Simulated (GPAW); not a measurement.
NaF (Villiaumite), treated twice.

The structure is cubic, space group Fm-3m (No. 225). The conventional cell has a = 4.640 Å, b = 4.640 Å, c = 4.640 Å, α = 90.00°, β = 90.00°, γ = 90.00°. Nearest to Na lie 6 F at 2.32 Å. Nearest to F lie 6 Na at 2.32 Å. Farther neighbours and most contacts between anions are not listed.

```xyz
2
Lattice="0.0000 2.3200 2.3200 2.3200 0.0000 2.3200 2.3200 2.3200 0.0000" Properties=species:S:1:pos:R:3 pbc="T T T"
Na    0.0000    0.0000    0.0000
F     2.3200    2.3200    2.3200
```

The cell and positions come from the Crystallography Open Database and are kept as given unless a step says otherwise.

The first (GPAW, G0W0 on PBE, PAW, 6×6×6 mesh, 79 bands, screening to 125 eV, Godby-Needs plasmon pole) moved the gap on the mesh from 6.31 eV to 10.37 eV.

Question: What gap does the second give (GPAW, G0W0 with rALDA vertex on PBE, PAW, 6×6×6 mesh, 36 bands, screening to 75 eV, Godby-Needs plasmon pole)?

10.57 eV, that is +0.20 eV from the first. 

These stock PAW sets were not made for GW.

In the G0W0 with rALDA vertex run levels were corrected at 1 k point alone, so a gap called «on the mesh» is the least over those, and an edge elsewhere would be missed.

Wall times in the study that this comes from, which may hold more runs than are used here (GPAW, PBE, NaF, 2 atoms, k-mesh 6×6×6, cutoff 600 eV), all on 4 MPI ranks of Arm Neoverse V2, shared host:

| run | bands | screening cutoff | frequencies | wall time |
| --- | --- | --- | --- | --- |
| states at fixed density | 89 | – | – | 5.2 s |
| GW | 79 | 125 eV | plasmon pole | 57 s |
| GW | 36 | 75 eV | plasmon pole | 18 s |

Each time is that of one step. Some steps read the files of earlier runs, which need not all be listed here.

[Paths, hosts, dates, memory and timing lines, banners, echoed tables and standing remarks are left out of the program output.]

[Logs are printed without paths, hosts, clocks, repeated set-up lines and the standing remarks that a program may print on its own settings, such as how far it seeks lower states.]

[Runs of the session that timed out or met a known fault of the program may be left out.]

[Hosts, paths, dates, database ids (printed as entryN), source tags and the programs' standing remarks are cut or masked in the printed files.]
